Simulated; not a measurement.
# Charge state −2 of V_C (site 2) in SiC (P6_3mc)

Aim: the structure, spin and electronic states of V_C (site 2) in SiC (P6_3mc) with charge −2. The model is a cell of 108 host atoms with 1 C taken out.

Calculated with an electronic-structure code; plane-wave PAW DFT, r2SCAN and HSE06; relaxation and single points of a defect supercell at fixed charge in a uniform background.

## (1) The starting structure

The cell holds 107 atoms: 54 Si and 53 C. Cell: a = 9.236 Å, b = 9.236 Å, c = 15.108 Å, α = 90.0°, β = 90.0°, γ = 120.0°. It derives from SiC (space group P6_3mc). Nearest the centre at fractional (0.667, 0.667, 0.374): Si62 at 1.88 Å, Si98 at 1.88 Å, Si50 at 1.88 Å, Si101 at 1.89 Å, C70 at 3.08 Å, C105 at 3.08 Å, C58 at 3.08 Å, C80 at 3.08 Å. The cell carries charge −2.

Known beforehand: the electronic dielectric constant, (7.09, 7.09, 7.35), and the static one, (10.43, 10.43, 10.95), computed on the host (DFPT, PBEsol, on the r2SCAN cell), and a cell off the functional's own equilibrium shifts the ionic part.

The cell's shortest repeat is 9.2 Å.

## (2) Relaxing the atoms, r2SCAN

Random displacements of about 0.05 Å break the site symmetry at the start, so that the relaxation can reach a distorted minimum if there is one. Forces are taken at one point at (¼, ¼, ¼). The cell holds 2 electrons more than the neutral one, with a uniform background that keeps it neutral on the whole.

Input file qm2.relax/input.yaml:

```yaml
crystal:
  lattice:
    - [3.07866498, 0.0, 0.0]
    - [-1.53933249, 2.66620208, 0.0]
    - [0.0, 0.0, 15.1078644]
  atoms:
    - { symbol: Si, position: [0.333333, 0.666667, 0.832985] }
    - { symbol: Si, position: [0.666667, 0.333333, 0.332985] }
    - { symbol: Si, position: [0.666667, 0.333333, 0.666501] }
    - { symbol: Si, position: [0.333333, 0.666667, 0.166501] }
    - { symbol: Si, position: [0.0, 0.0, 0.499722] }
    - { symbol: Si, position: [0.0, 0.0, 0.999722] }
    - { symbol: C, position: [0.0, 0.0, 0.874367] }
    - { symbol: C, position: [0.0, 0.0, 0.374367] }
    - { symbol: C, position: [0.333333, 0.666667, 0.707997] }
    - { symbol: C, position: [0.666667, 0.333333, 0.207997] }
    - { symbol: C, position: [0.666667, 0.333333, 0.541528] }
    - { symbol: C, position: [0.333333, 0.666667, 0.041528] }
  supercell: [3, 3, 1]
  defects: [{ vacancy: 103 }]
total_charge: -2
basis:
  ecutwfc: 500
  xc_grid: 2
hamiltonian:
  xc: r2scan
  pseudopotentials: { kind: paw, paw: { folder: soft_1 } }
kpoints:
  mp_grid: { grid: [1, 1, 1], shift: [0.25, 0.25, 0.25] }
scf:
  occupations: { method: fixed }
  max_iter: 60
output:
  forces: true
  charged_corrections:
    epsilon: [7.09, 7.09, 7.35]
    static_epsilon: [10.43, 10.43, 10.95]
    defect_position: [0.666667, 0.666667, 0.374367]
relax:
  f_tol: 0.02
  max_steps: 60
  random_displacement: { amplitude: 0.05, seed: 7411 }
checkpoint:
  write: "../qm2.relax.run"
  compress: false
  write_wavefunctions: true
  write_every: 100000
```

Started as:

```
$ dft run input.yaml --threads 4 --pin off --max-ram 14131MiB --backend cpu --events-out ev --progress --plain --runs-dir out
```

Numbers of over 12 decimals in the logs are rounded to 6 here.

Log:

```text
[... repeated set-up lines and file paths are left out, and long positions are rounded to six places ...]
Engine: dft, aarch64-unknown-linux-gnu
Pseudopotentials: kind: paw
Pseudopotential: Si, paw, valence charge 4, recommended cutoff 500 eV (meta_gga), soft_1/Si.paw
Pseudopotential: C, paw, valence charge 4, recommended cutoff 500 eV (meta_gga), soft_1/C.paw
Functional definition: r2SCAN
  parameter k0 = 0.174
  parameter k1 = 0.065
  parameter a1 = 4.9479
  exchange = r2scan_x(k0 = k0, k1 = k1, a1 = a1)
  correlation = r2scan_c
Crystal: 107 atoms, lattice volume = 1116.095 Å³
Basis set: ecut = 500 eV, 28399 PW (Γ), exchange–correlation on 144×144×240 points (8 copies of the dense FFT grid, shifted against one another)
Bands: 322, of which v1, the nominal top of the filled ones, is band 215 counted from 1 (214 counted from 0)
Symmetry: 1 space group operations
k-points: 1
Non-local potential: Si, projectors of the file, l = 0: 2, l = 1: 2, l = 2: 1
Non-local potential: C, projectors of the file, l = 0: 2, l = 1: 2, l = 2: 1
PAW form: soft (Blöchl's): semilocal exchange-correlation on the pseudo side does not see the compensation charge
PAW frozen core: Si, regenerated for the run's functional (the file was generated under x = pbe(κ = 0.804, μ = 0.219515), c = pbe(β = 0.066725))
PAW frozen core: C, regenerated for the run's functional (the file was generated under x = pbe(κ = 0.804, μ = 0.219515), c = pbe(β = 0.066725))
PAW one-centre angular grid: Si, 302 points (default); XC on 160 Gauss nodes
PAW one-centre angular grid: C, 302 points (default); XC on 219 of its mesh's 2255 points in the sphere
Initial density: superposition of atomic densities (chi_scale 0.1, normalization cell, long waves kept (reshape's long-wave potential 0.14 eV rms))
Initial wavefunctions: pseudopotential atomic-orbital guess
Functional: x = r2scan, c = r2scan; τ floored in thin density (d = 2e-4 eV/Å³)
SCF iter   1: F=—  HF=-47905.860762 eV  |F-HF|=—  |Δ(HF+E_count)|=         —  Δρ=1.29e-1  dr2=2.29e2  dr2_τ=2.67e1  ethr=3.10e-3  ⟨swp⟩=5.0  Hψ=1107  notcnv=0  defer=104
preconditioner: auto → Resta (q_TF=auto, 2.327 Å⁻¹)  ε∞=3.9  [insulator: Δε(μ)=0.208 eV  Ē_g=13.563 eV  n_scr=244 (ndim 8)  ℏωp=23.0 eV  f_vac=0.000  ε∞_Penn≈3.9]
SCF iter   2: F=—  HF=-47850.031804 eV  |F-HF|=—  |Δ(HF+E_count)|=    5.58e1  Δρ=4.76e-2  dr2=2.41e1  dr2_τ=2.60e0  ethr=3.10e-3  ⟨swp⟩=3.0  Hψ=674  notcnv=0  defer=102
SCF iter   3: F=—  HF=-47851.779407 eV  |F-HF|=—  |Δ(HF+E_count)|=    1.75e0  Δρ=1.96e-2  dr2=6.09e0  dr2_τ=9.23e-2  ethr=3.10e-3  ⟨swp⟩=3.0  Hψ=500  notcnv=0  defer=104
SCF iter   4: F=—  HF=-47852.266368 eV  |F-HF|=—  |Δ(HF+E_count)|=   4.87e-1  Δρ=1.05e-2  dr2=1.01e1  dr2_τ=5.00e-2  ethr=1.42e-3  ⟨swp⟩=3.0  Hψ=344  notcnv=0  defer=104
SCF iter   5: F=—  HF=-47851.919236 eV  |F-HF|=—  |Δ(HF+E_count)|=   3.47e-1  Δρ=3.76e-3  dr2=3.99e-1  dr2_τ=3.88e-3  ethr=1.42e-3  ⟨swp⟩=2.0  Hψ=334  notcnv=0  defer=105
SCF iter   6: F=—  HF=-47851.906346 eV  |F-HF|=—  |Δ(HF+E_count)|=   1.29e-2  Δρ=2.20e-3  dr2=2.74e-1  dr2_τ=6.56e-4  ethr=9.28e-5  ⟨swp⟩=3.0  Hψ=226  notcnv=0  defer=105
SCF iter   7: F=—  HF=-47851.891721 eV  |F-HF|=—  |Δ(HF+E_count)|=   1.46e-2  Δρ=1.81e-3  dr2=1.37e-1  dr2_τ=8.11e-4  ethr=6.37e-5  ⟨swp⟩=3.0  Hψ=226  notcnv=0  defer=105
SCF iter   8: F=—  HF=-47851.882216 eV  |F-HF|=—  |Δ(HF+E_count)|=   9.51e-3  Δρ=4.84e-4  dr2=1.49e-2  dr2_τ=9.37e-5  ethr=3.18e-5  ⟨swp⟩=2.0  Hψ=225  notcnv=0  defer=105
SCF iter   9: F=—  HF=-47851.881610 eV  |F-HF|=—  |Δ(HF+E_count)|=   6.06e-4  Δρ=2.97e-4  dr2=3.42e-3  dr2_τ=1.87e-5  ethr=3.47e-6  ⟨swp⟩=2.0  Hψ=336  notcnv=0  defer=105
SCF iter  10: F=—  HF=-47851.881033 eV  |F-HF|=—  |Δ(HF+E_count)|=   5.77e-4  Δρ=1.22e-4  dr2=6.01e-4  dr2_τ=5.42e-6  ethr=7.96e-7  ⟨swp⟩=2.0  Hψ=447  notcnv=0  defer=105
SCF iter  11: F=—  HF=-47851.881016 eV  |F-HF|=—  |Δ(HF+E_count)|=   1.78e-5  Δρ=3.34e-5  dr2=5.84e-5  dr2_τ=6.95e-7  ethr=1.40e-7  ⟨swp⟩=3.0  Hψ=405  notcnv=0  defer=105
SCF iter  12: F=—  HF=-47851.881013 eV  |F-HF|=—  |Δ(HF+E_count)|=   2.45e-6  Δρ=1.58e-5  dr2=1.62e-5  dr2_τ=1.07e-7  ethr=1.36e-8  ⟨swp⟩=2.0  Hψ=296  notcnv=0  defer=105
SCF iter  13: F=-47851.881012 eV  HF=-47851.881013 eV  |F-HF|=2.82e-7  |Δ(HF+E_count)|=   4.29e-7  Δρ=6.59e-6  dr2=8.71e-7  dr2_τ=1.56e-8  ethr=2.33e-9  ⟨swp⟩=4.0  Hψ=903  notcnv=0
SCF 1 converged in 13 iterations: F = -47851.881012 eV  dr2 = 8.71e-7
  greatest PAW one-centre occupation: 0.669 electrons in one spin orbital (limit 2), on the C atom at site 31 (counted from 0), in its partial waves of l = 0
relax step   1: F+E_penalty+E_count = -47851.88101238 eV  Δ(F+E_penalty+E_count) = +0.000e0 eV  max|allowed force component| = 2.696e0 eV/Å  Δτ_max = 0.0000 Å  (13 SCF iters, dr2 threshold 1.00e-5 eV, accepted)
[... the SCF cycles and remarks between the steps are left out from here to the last step ...]
relax step   2: F+E_penalty+E_count = -47855.12489852 eV  Δ(F+E_penalty+E_count) = -3.244e0 eV  max|allowed force component| = 1.904e0 eV/Å  Δτ_max = 0.1522 Å  (6 SCF iters, dr2 threshold 1.00e-4 eV, accepted)
relax step   3: F+E_penalty+E_count = -47856.54195977 eV  Δ(F+E_penalty+E_count) = -1.417e0 eV  max|allowed force component| = 9.857e-1 eV/Å  Δτ_max = 0.1952 Å  (6 SCF iters, dr2 threshold 1.00e-4 eV, accepted)
relax step   4: F+E_penalty+E_count = -47856.71644177 eV  Δ(F+E_penalty+E_count) = -1.745e-1 eV  max|allowed force component| = 6.513e-1 eV/Å  Δτ_max = 0.0858 Å  (5 SCF iters, dr2 threshold 1.00e-4 eV, accepted)
relax step   5: F+E_penalty+E_count = -47856.82830079 eV  Δ(F+E_penalty+E_count) = -1.119e-1 eV  max|allowed force component| = 7.258e-1 eV/Å  Δτ_max = 0.2000 Å  (5 SCF iters, dr2 threshold 1.00e-4 eV, accepted)
relax step   6: F+E_penalty+E_count = -47856.89005702 eV  Δ(F+E_penalty+E_count) = -6.176e-2 eV  max|allowed force component| = 2.491e-1 eV/Å  Δτ_max = 0.0677 Å  (5 SCF iters, dr2 threshold 1.00e-4 eV, accepted)
relax step   7: F+E_penalty+E_count = -47856.90039305 eV  Δ(F+E_penalty+E_count) = -1.034e-2 eV  max|allowed force component| = 2.239e-1 eV/Å  Δτ_max = 0.0509 Å  (5 SCF iters, dr2 threshold 7.31e-6 eV, accepted)
relax step   8: F+E_penalty+E_count = -47856.90828981 eV  Δ(F+E_penalty+E_count) = -7.897e-3 eV  max|allowed force component| = 7.167e-2 eV/Å  Δτ_max = 0.0405 Å  (5 SCF iters, dr2 threshold 5.90e-6 eV, accepted)
relax step   9: F+E_penalty+E_count = -47856.90957265 eV  Δ(F+E_penalty+E_count) = -1.283e-3 eV  max|allowed force component| = 1.542e-2 eV/Å  Δτ_max = 0.0073 Å  (4 SCF iters, dr2 threshold 5.26e-7 eV, accepted)
iter 1 solved again at ethr=1.12e-10 eV; its pass at ethr=3.10e-3 eV (dr2=4.81e-7 eV) is discarded
SCF iter   1: F=—  HF=-47856.909573 eV  |F-HF|=—  |Δ(HF+E_count)|=         —  Δρ=7.63e-6  dr2=4.81e-7  dr2_τ=4.17e-8  ethr=1.12e-10  ⟨swp⟩=1.0  Hψ=726  notcnv=0  defer=101
SCF iter   2: F=—  HF=-47856.909573 eV  |F-HF|=—  |Δ(HF+E_count)|=   1.17e-7  Δρ=4.39e-6  dr2=1.36e-7  dr2_τ=4.66e-9  ethr=1.12e-10  ⟨swp⟩=2.0  Hψ=385  notcnv=0  defer=101
SCF iter   3: F=-47856.909573 eV  HF=-47856.909573 eV  |F-HF|=2.47e-9  |Δ(HF+E_count)|=   1.01e-7  Δρ=1.17e-6  dr2=1.38e-8  dr2_τ=1.83e-9  ethr=2.33e-11  ⟨swp⟩=4.0  Hψ=881  notcnv=0
SCF 10 converged in 3 iterations: F = -47856.909573 eV  dr2 = 1.38e-8
relax step  10: F+E_penalty+E_count = -47856.90957277 eV  Δ(F+E_penalty+E_count) = -1.231e-7 eV  max|allowed force component| = 1.537e-2 eV/Å  Δτ_max = 0.0000 Å  (3 SCF iters, accepted)
NSCF: frozen V_eff on 1 k-points
the band table was solved once a step of the walk had ended and its energy, with any forces and stress, was formed, with the checks that follow a solve (1721 applications of the Hamiltonian). They found nothing against the state; [...]
iter 1 solved again at ethr=3.21e-12 eV; its pass at ethr=3.10e-3 eV (dr2=1.38e-8 eV) is discarded
SCF iter   1: F=—  HF=-47856.909573 eV  |F-HF|=—  |Δ(HF+E_count)|=         —  Δρ=1.17e-6  dr2=1.38e-8  dr2_τ=1.83e-9  ethr=3.21e-12  ⟨swp⟩=1.0  Hψ=896  notcnv=0
SCF iter   2: F=-47856.909573 eV  HF=-47856.909573 eV  |F-HF|=2.79e-9  |Δ(HF+E_count)|=   3.45e-9  Δρ=6.64e-7  dr2=3.64e-9  dr2_τ=1.42e-10  ethr=3.21e-12  ⟨swp⟩=3.0  Hψ=706  notcnv=0
SCF 11 converged in 2 iterations: F = -47856.909573 eV  dr2 = 3.64e-9
NSCF: frozen V_eff on 1 k-points
the band table was solved once a step of the walk had ended and its energy, with any forces and stress, was formed, with the checks that follow a solve (1042 applications of the Hamiltonian). They found nothing against the state; [...]
SCF converged after 2 iterations
Free energy (F): -47856.909573 eV
Harris-Foulkes:  -47856.909573 eV  (|F-HF|=2.79e-9)
Internal energy: -47856.909573 eV  (E = F + TS)
E sigma→0 (E₀):  -47856.909573 eV
Fermi energy:    10.759205 eV
--- Per-component energies (eV) ---
  E_band       = 1350.632849
  E_kinetic    = 7142.163718
  E_local      = -5131.231780  (includes V_loc(G=0)·N_el)
  E_nonlocal   = 2363.387323
  E_hartree    = 1750.735242
  E_xc         = -5447.741455
  E_vxc        = -6322.058445  (∫ρ·V_xc dr)
  E_paw        = -33373.331010  (= ΣΔE_a)
  E_vpaw       = -497.339198  (= ΣTr[D̂ρ^β])
  E_aug_tail   = 0.000805  (compensation charges beyond the density's cutoff)
  E_vtau       = 294.239931  (kinetic-family band-sum trace: ∫τ·v_τ [+ j·A + Jᵃ·Aᵃ] dr)
  E_ewald      = -15155.452012
  E_core_change = -5.440403  (= ΣΔE_core)
  E_smearing   = -0.000000  (= −TS)
  E_closure    = 0.000000  (closes the sum)
  E_deformation_potential = -35.943400  (in the stress; not in F)
  Σ components = -47856.909573   (vs F -47856.909573, Δ=0.00e0)
--- Forces (eV/Å), atoms counted from 1 ---
  atom   1  Si    -0.00010614    -0.00178794    -0.00050608
  atom   2  Si    -0.00057268    -0.00256146    -0.00101909
  [... 5 atoms left out ...]
  atom   8  C     -0.00975071    -0.00166045     0.00219182
  [... 41 atoms left out ...]
  atom  50  Si     0.00305523     0.01535331     0.00368428
  [... 7 atoms left out ...]
  atom  58  C      0.00477022     0.00160090     0.00128147
  [... 3 atoms left out ...]
  atom  62  Si    -0.00331993    -0.00561489    -0.01058929
  [... 5 atoms left out ...]
  atom  68  C     -0.00610490    -0.00161227    -0.00898953
  [... 1 atom left out ...]
  atom  70  C     -0.00947596     0.00346444    -0.01158753
  [... 9 atoms left out ...]
  atom  80  C      0.00459322    -0.00814019     0.00610576
  [... 17 atoms left out ...]
  atom  98  Si     0.00719834    -0.00915377     0.00420063
  [... 2 atoms left out ...]
  atom 101  Si     0.00422887     0.00170587    -0.00092095
  [... 3 atoms left out ...]
  atom 105  C     -0.00465080     0.00220950    -0.00019972
  [... 2 atoms left out ...]
  max |Σ_I F_I| component: 5.45e-2 eV/Å
--- Charged-cell corrections in eV (Makov–Payne, q = -2.000 e, ε = [10.430, 10.430, 10.950]) ---
  F (periodic)     = -47856.909573  (uncorrected; the corrections below are reported, never added to it)
  E_corr1          = +0.666091  (monopole, q²α_M/2ε̄L, of the cell on which ε is isotropic)
  F Makov-Payne    = -47856.243482  (F + E_corr1; no measured alignment; for a localised charge, not one spread in a band: unchecked)
  no potential alignment in this run, which stands beside a crystal: run the host's input off dft write-host-input, and read the two finished runs by dft place-levels (neither reads a slab, a wire or a sheet, whose cell leaves a vacuum)
--- Band table (eV) ---
  k-point 0: bands = ["-6.6105", "-6.2017", "-6.1278", "-6.1093", [... 314 left out ...] "17.9502", "17.9633", "18.0193", "18.0391"]
--- Relaxed structure (10 steps of the walk, 10 accepted, 0 SCFs on fresh bases) ---
  F+E_penalty+E_count = -47856.90957277 eV   max|allowed force component| = 1.537e-2 eV/Å
  atoms:
    - { symbol: Si, position: [0.111333, 0.221429, 0.832924] }
    - { symbol: Si, position: [0.222576, 0.110169, 0.333087] }
    [... 5 atoms left out ...]
    - { symbol: C, position: [0.004940, 0.006979, 0.374065] }
    [... 41 atoms left out ...]
    - { symbol: Si, position: [0.545828, 0.452651, 0.328587] }
    [... 7 atoms left out ...]
    - { symbol: C, position: [0.553715, 0.437556, 0.203392] }
    [... 3 atoms left out ...]
    - { symbol: Si, position: [0.595170, 0.737705, 0.344638] }
    [... 5 atoms left out ...]
    - { symbol: C, position: [0.336057, 0.664102, 0.376570] }
    [... 1 atom left out ...]
    - { symbol: C, position: [0.561358, 0.771393, 0.209957] }
    [... 9 atoms left out ...]
    - { symbol: C, position: [0.668701, -0.003163, 0.376488] }
    [... 17 atoms left out ...]
    - { symbol: Si, position: [0.880150, 0.787044, 0.328451] }
    [... 2 atoms left out ...]
    - { symbol: Si, position: [0.656943, 0.675655, 0.497761] }
    [... 3 atoms left out ...]
    - { symbol: C, position: [0.895386, 0.779108, 0.203311] }
    [... 2 atoms left out ...]
```

It took 5 min on 4 threads of Arm Neoverse V1, shared host; peak memory 3 GiB; 19 min of CPU time.

The steps of the relaxation:

| step | energy less that of the first step (eV) | largest force component (eV/Å) |
| --- | --- | --- |
| 1 | 0.0000 | 2.6957 |
| 2 | -3.2439 | 1.9043 |
| 3 | -4.6609 | 0.9857 |
| 4 | -4.8354 | 0.6513 |
| 5 | -4.9473 | 0.7258 |
| 6 | -5.0090 | 0.2491 |
| 7 | -5.0194 | 0.2239 |
| 8 | -5.0273 | 0.0717 |
| 9 | -5.0286 | 0.0154 |
| 10 | -5.0286 | 0.0154 |

The atoms that moved most (Å, from the sites as typed, ahead of the random displacement, the mean shift of all atoms taken out):

| atom | dx | dy | dz | length |
| --- | --- | --- | --- | --- |
| Si62 | 0.550 | -0.317 | 0.175 | 0.659 |
| Si98 | -0.124 | 0.078 | -0.070 | 0.162 |
| Si50 | -0.129 | 0.069 | -0.068 | 0.161 |
| Si101 | -0.132 | 0.075 | -0.031 | 0.155 |
| C71 | -0.086 | 0.050 | 0.086 | 0.132 |
| Si64 | 0.080 | -0.046 | 0.066 | 0.113 |
| C70 | 0.082 | -0.048 | 0.028 | 0.099 |
| C105 | 0.053 | 0.014 | -0.072 | 0.091 |

The largest force component ends at 0.0154 eV/Å, within the tolerance of 0.02 eV/Å. The energy fell by 5.03 eV, counted from the randomly displaced start.

Neighbours of the ideal centre at the end:

| atom | distance (Å) |
| --- | --- |
| Si62 | 1.225 |
| Si98 | 1.847 |
| Si50 | 1.851 |
| Si101 | 1.870 |
| C70 | 2.999 |
| C32 | 3.005 |
| C92 | 3.009 |
| C80 | 3.040 |
| C68 | 3.042 |
| C106 | 3.067 |
| C59 | 3.071 |

Among the atoms that came to bonding distance: Si50–Si62 2.45 Å (from 3.08); Si98–Si62 2.45 Å (from 3.08); Si101–Si62 2.52 Å (from 3.08).

[end of part 1 of 2]

[Logs are printed without paths, hosts, clocks, repeated set-up lines and the standing remarks that a program may print on its own settings, such as how far it seeks lower states.]

[Hosts, paths, dates, database ids (printed as entryN), source tags and the programs' standing remarks are cut or masked in the printed files.]

[A defect's name tells the site on which it was built; relaxed atoms can leave that site.]

[For some hosts the program warned that the k-mesh of the response run may be too coarse for force constants and the static dielectric constant; such warnings are not shown here.]
